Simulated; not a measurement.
# Second-order optical response of BaTiO3

Aim: the second-order susceptibility of BaTiO3, which has no centre of inversion. The cell comes from an older database entry, whose edges can differ from later determinations, mostly by under a per cent.

Calculated with an electronic-structure code; DFT, PBE, plane-wave PAW, default files, scalar-relativistic, independent-particle optical response without local fields.

This is a report of a sequence of runs, with most program output left out.

The database entry behind the starting cell differs from later determinations by our own check (c/a about 0.6 % short), so it need not match the best structure at ambient conditions.

**1. The starting structure**

It takes space group P4mm (No. 99, tetragonal). The conventional cell has a = 4.000 Å, b = 4.000 Å, c = 4.018 Å, α = 90.00°, β = 90.00°, γ = 90.00°. Ba has 12 O at 2.79 to 2.88 Å nearest. Ti has 6 O at 1.89 to 2.13 Å nearest. Nearest to O lie 2 Ti at 2.00 Å and 4 Ba at 2.79 to 2.88 Å. Nearest to O lie 2 Ti at 1.89 to 2.13 Å and 4 Ba at 2.83 Å. Farther neighbours and most contacts between anions are not listed.

Coordinates:

```cif
data_structure
_symmetry_space_group_name_H-M 'P4mm'
_symmetry_Int_Tables_number 99
_cell_length_a 3.9998
_cell_length_b 3.9998
_cell_length_c 4.0180
_cell_angle_alpha 90.000
_cell_angle_beta 90.000
_cell_angle_gamma 90.000
_cell_volume 64.28
loop_
_atom_site_label
_atom_site_type_symbol
_atom_site_symmetry_multiplicity
_atom_site_Wyckoff_symbol
_atom_site_fract_x
_atom_site_fract_y
_atom_site_fract_z
_atom_site_occupancy
Ba1 Ba 1 a 0.00000 0.00000 0.00000 1
Ti1 Ti 1 b 0.50000 0.50000 0.49000 1
O1 O 2 c 0.00000 0.50000 0.51700 1
O2 O 1 b 0.50000 0.50000 0.01900 1
```

**2. Ground state and bands**

First the ground state: is it a metal or has it a gap?

This step: DFT, PBE, plane-wave PAW, default files, scalar-relativistic, ground state.

input.yaml reads:

```yaml
crystal:
  lattice:
    - [3.9998, 0.0, 0.0]
    - [0.0, 3.9998, 0.0]
    - [0.0, 0.0, 4.018]
  atoms:
    - { symbol: Ba, position: [0.0, 0.0, 0.0] }
    - { symbol: Ti, position: [0.5, 0.5, 0.49] }
    - { symbol: O, position: [0.0, 0.5, 0.517] }
    - { symbol: O, position: [0.5, 0.0, 0.517] }
    - { symbol: O, position: [0.5, 0.5, 0.019] }
kpoints:
  mp_grid: { grid: [6, 6, 6] }
  band_path:
    path:
      - [[0.0, 0.0, 0.0], [0.0, 0.5, 0.0], [0.5, 0.5, 0.0], [0.0, 0.0, 0.0], [0.0, 0.0, 0.5], [0.0, 0.5, 0.5], [0.5, 0.5, 0.5], [0.0, 0.0, 0.5]]
      - [[0.0, 0.5, 0.0], [0.0, 0.5, 0.5]]
      - [[0.5, 0.5, 0.0], [0.5, 0.5, 0.5]]
    npoints: 6
scf:
  occupations: { method: fermi_dirac, width: 0.05 }
  n_extra_bands: 9
hamiltonian:
  xc: pbe
  pseudopotentials: { kind: paw }
output:
  forces: true
  stress: true
  populations: true
  write_bands: true
  write_density: true
  write_potential: true
  elf: true
  volumetric_format: npy
```

Started as:

```console
dft run input.yaml --threads 4 --pin off --max-ram 8192MiB --backend cpu --events-out ev --progress --plain --runs-dir out
```

The job ended after 2.2 s (4 threads of Intel Xeon Platinum 8559C (Emerald Rapids), shared host; peak memory 0.65 GiB; 7.8 s of CPU time).

Read-outs, printed or worked out from the files:

```
free energy                  : -10159.5776 eV
Fermi energy                 : 11.24 eV
gap by band count            : 1.836 eV
electrons                    : 40
symmetry operations          : 8
pressure                     : 2.428 GPa
volume                       : 64.28 Å³
gap on the path              : 1.836 eV
least direct gap on the path : 2.088 eV
```

There is a gap, 1.84 eV on the path. The cell is left with a pressure of 2.4 GPa and forces up to 0.31 eV/Å, as it stands unrelaxed at this level.

**3. Spectrum**

The spectrum is a sum over vertical transitions between filled and empty bands at the fixed density, so many empty bands are needed.

This step: DFT, PBE, plane-wave PAW, default files, scalar-relativistic, independent-particle optical response without local fields.

input.yaml, the sections that differ from step 2:

```yaml
kpoints:
  mp_grid: { grid: [6, 6, 6] }
scf:
  occupations: { method: fixed }
output:
  optics:
    e_range: [0, 20]
    de: 0.05
    sigma: 0.15
    nscf_kmesh: { grid: [6, 6, 6] }
    bands: { spectra_wanted_up_to: 20 }
# crystal, hamiltonian: as in step 2
```

It took 19 s on 4 threads; peak memory 1.3 GiB; 73 s of CPU time.

Numbers from this step:

| Item | Value |
| --- | --- |
| electronic dielectric constant ε∞, mean over x, y and z (by symmetry where fewer were run) | 6.612 |
| absorption onset, first axis (α over 10⁴ cm⁻¹, or the direct gap if that lies higher) | 2.092 eV |
| main peak of Im epsilon, first axis | 4.147 eV |
| centre of weight of the strongest loss peak in the window | 13.37 eV |
| photocurrent from vertical transitions in a film 500 nm thick on a perfect mirror (two passes), AM1.5G, no front reflection, all carriers collected | 12.17 mA/cm² |
| least direct gap on the mesh | 2.088 eV |
| bands summed | 56 |
| spectra valid up to | 26.77 eV |
| program's estimate of the k-sum error in Im epsilon | 0.09 % |
| electrons in the f-sum | 26.47 |

Im ε against photon energy; read off at these points:

| photon energy (eV) | E ∥ x or y | E ∥ z |
| --- | --- | --- |
| 1.50 | 0 | 0 |
| 2.00 | 0.0905 | 8.5e-4 |
| 2.50 | 2.17 | 0.748 |
| 3.00 | 4.05 | 2.72 |
| 3.50 | 6.14 | 5.68 |
| 4.00 | 9.02 | 9.05 |
| 4.15 | 9.58 | 10.1 |
| 4.50 | 6.52 | 7.68 |
| 5.00 | 3.83 | 4.53 |
| 5.50 | 2.85 | 3.31 |
| 6.00 | 2.74 | 2.92 |
| 6.50 | 3.76 | 4.14 |
| 7.00 | 4.64 | 4.85 |
| 7.50 | 3.96 | 4.07 |
| 8.00 | 3.75 | 4.03 |
| 8.50 | 4.94 | 5.26 |
| 8.75 | 5.25 | 5.31 |
| 8.85 | 5.31 | 5.26 |
| 9.00 | 5.04 | 5.14 |
| 9.50 | 3.99 | 4.34 |
| 10.00 | 4.64 | 4.45 |
| 10.50 | 4.45 | 4.23 |
| 11.00 | 3.55 | 3.56 |
| 11.50 | 2.84 | 2.83 |
| 12.00 | 2.64 | 2.72 |
| 12.50 | 1.40 | 1.40 |
| 13.00 | 1.16 | 1.16 |
| 13.50 | 1.03 | 1.01 |
| 14.00 | 0.803 | 0.821 |
| 14.50 | 0.407 | 0.372 |
| 15.00 | 0.494 | 0.473 |
| 15.50 | 1.32 | 1.32 |
| 16.00 | 1.18 | 1.14 |
| 16.50 | 1.35 | 1.30 |
| 17.00 | 2.12 | 2.05 |
| 17.50 | 2.83 | 2.77 |
| 18.00 | 3.93 | 4.05 |
| 18.50 | 4.62 | 4.61 |
| 19.00 | 5.04 | 4.92 |
| 19.50 | 3.01 | 3.01 |
| 20.00 | 2.22 | 2.16 |

The most distinct maxima of the Im ε (E ∥ x or y) lie at 4.15, 6.95, 8.85 and 19.00 eV, the highest at 4.15 eV. 

**4. Second-order susceptibility**

Perturbation theory gives the static χ(2) as a third derivative of the energy, with local fields and without empty bands; it vanishes with a centre of inversion.

This step: DFT, PBE, plane-wave PAW, default files, scalar-relativistic, static second-order response by perturbation theory.

Edit input.yaml of step 3 so:

```diff
@@ -18,8 +18,3 @@
   pseudopotentials: { kind: paw }
-output:
-  optics:
-    e_range: [0, 20]
-    de: 0.05
-    sigma: 0.15
-    nscf_kmesh: { grid: [6, 6, 6] }
-    bands: { spectra_wanted_up_to: 20 }
+dielectric:
+  raman: true
```

The job ended after 71 s (4 threads; peak memory 1.6 GiB; 4.5 min of CPU time).

Read-outs, printed or worked out from the files:

- largest chi(2) component at low energy: 43.57 pm/V

Static second-order susceptibility; symmetry ties some of these components together. Chi2, by row:

```
component  χ(2) (pm/V)  d (pm/V)
      xxz        18.05      9.03
      yyz        18.05      9.03
      zzz        43.57     21.79
```

**5. What came out**

```
gap on the path                                                                                                                                     : 1.84 eV
least direct gap on the path                                                                                                                        : 2.09 eV
electronic dielectric constant ε∞, mean over x, y and z (by symmetry where fewer were run) (independent particles)                                  : 6.61
absorption onset, first axis (α over 10⁴ cm⁻¹, or the direct gap if that lies higher)                                                               : 2.09 eV
main peak of Im epsilon, first axis                                                                                                                 : 4.15 eV
centre of weight of the strongest loss peak in the window, first axis                                                                               : 13.4 eV
photocurrent from vertical transitions in a film 500 nm thick on a perfect mirror (two passes), AM1.5G, no front reflection, all carriers collected : 12.2 mA/cm²
largest chi(2) component at low energy (second-order susceptibility)                                                                                : 43.6 pm/V
```

The largest component at low energy is 43.6 pm/V. In the base spectrum excitons and phonon-assisted transitions are missing, and so are local fields; PBE gaps are as a rule too small, which pulls the onset down and ε∞ up. In the base run ε includes the program's bounded estimate of what the bands above those summed add. Spin-orbit coupling is left out although heavy atoms are present.

[Logs are printed without paths, hosts, clocks, repeated set-up lines and the standing remarks that a program may print on its own settings, such as how far it seeks lower states.]

[Hosts, paths, dates, database ids (printed as entryN), source tags and the programs' standing remarks are cut or masked in the printed files.]
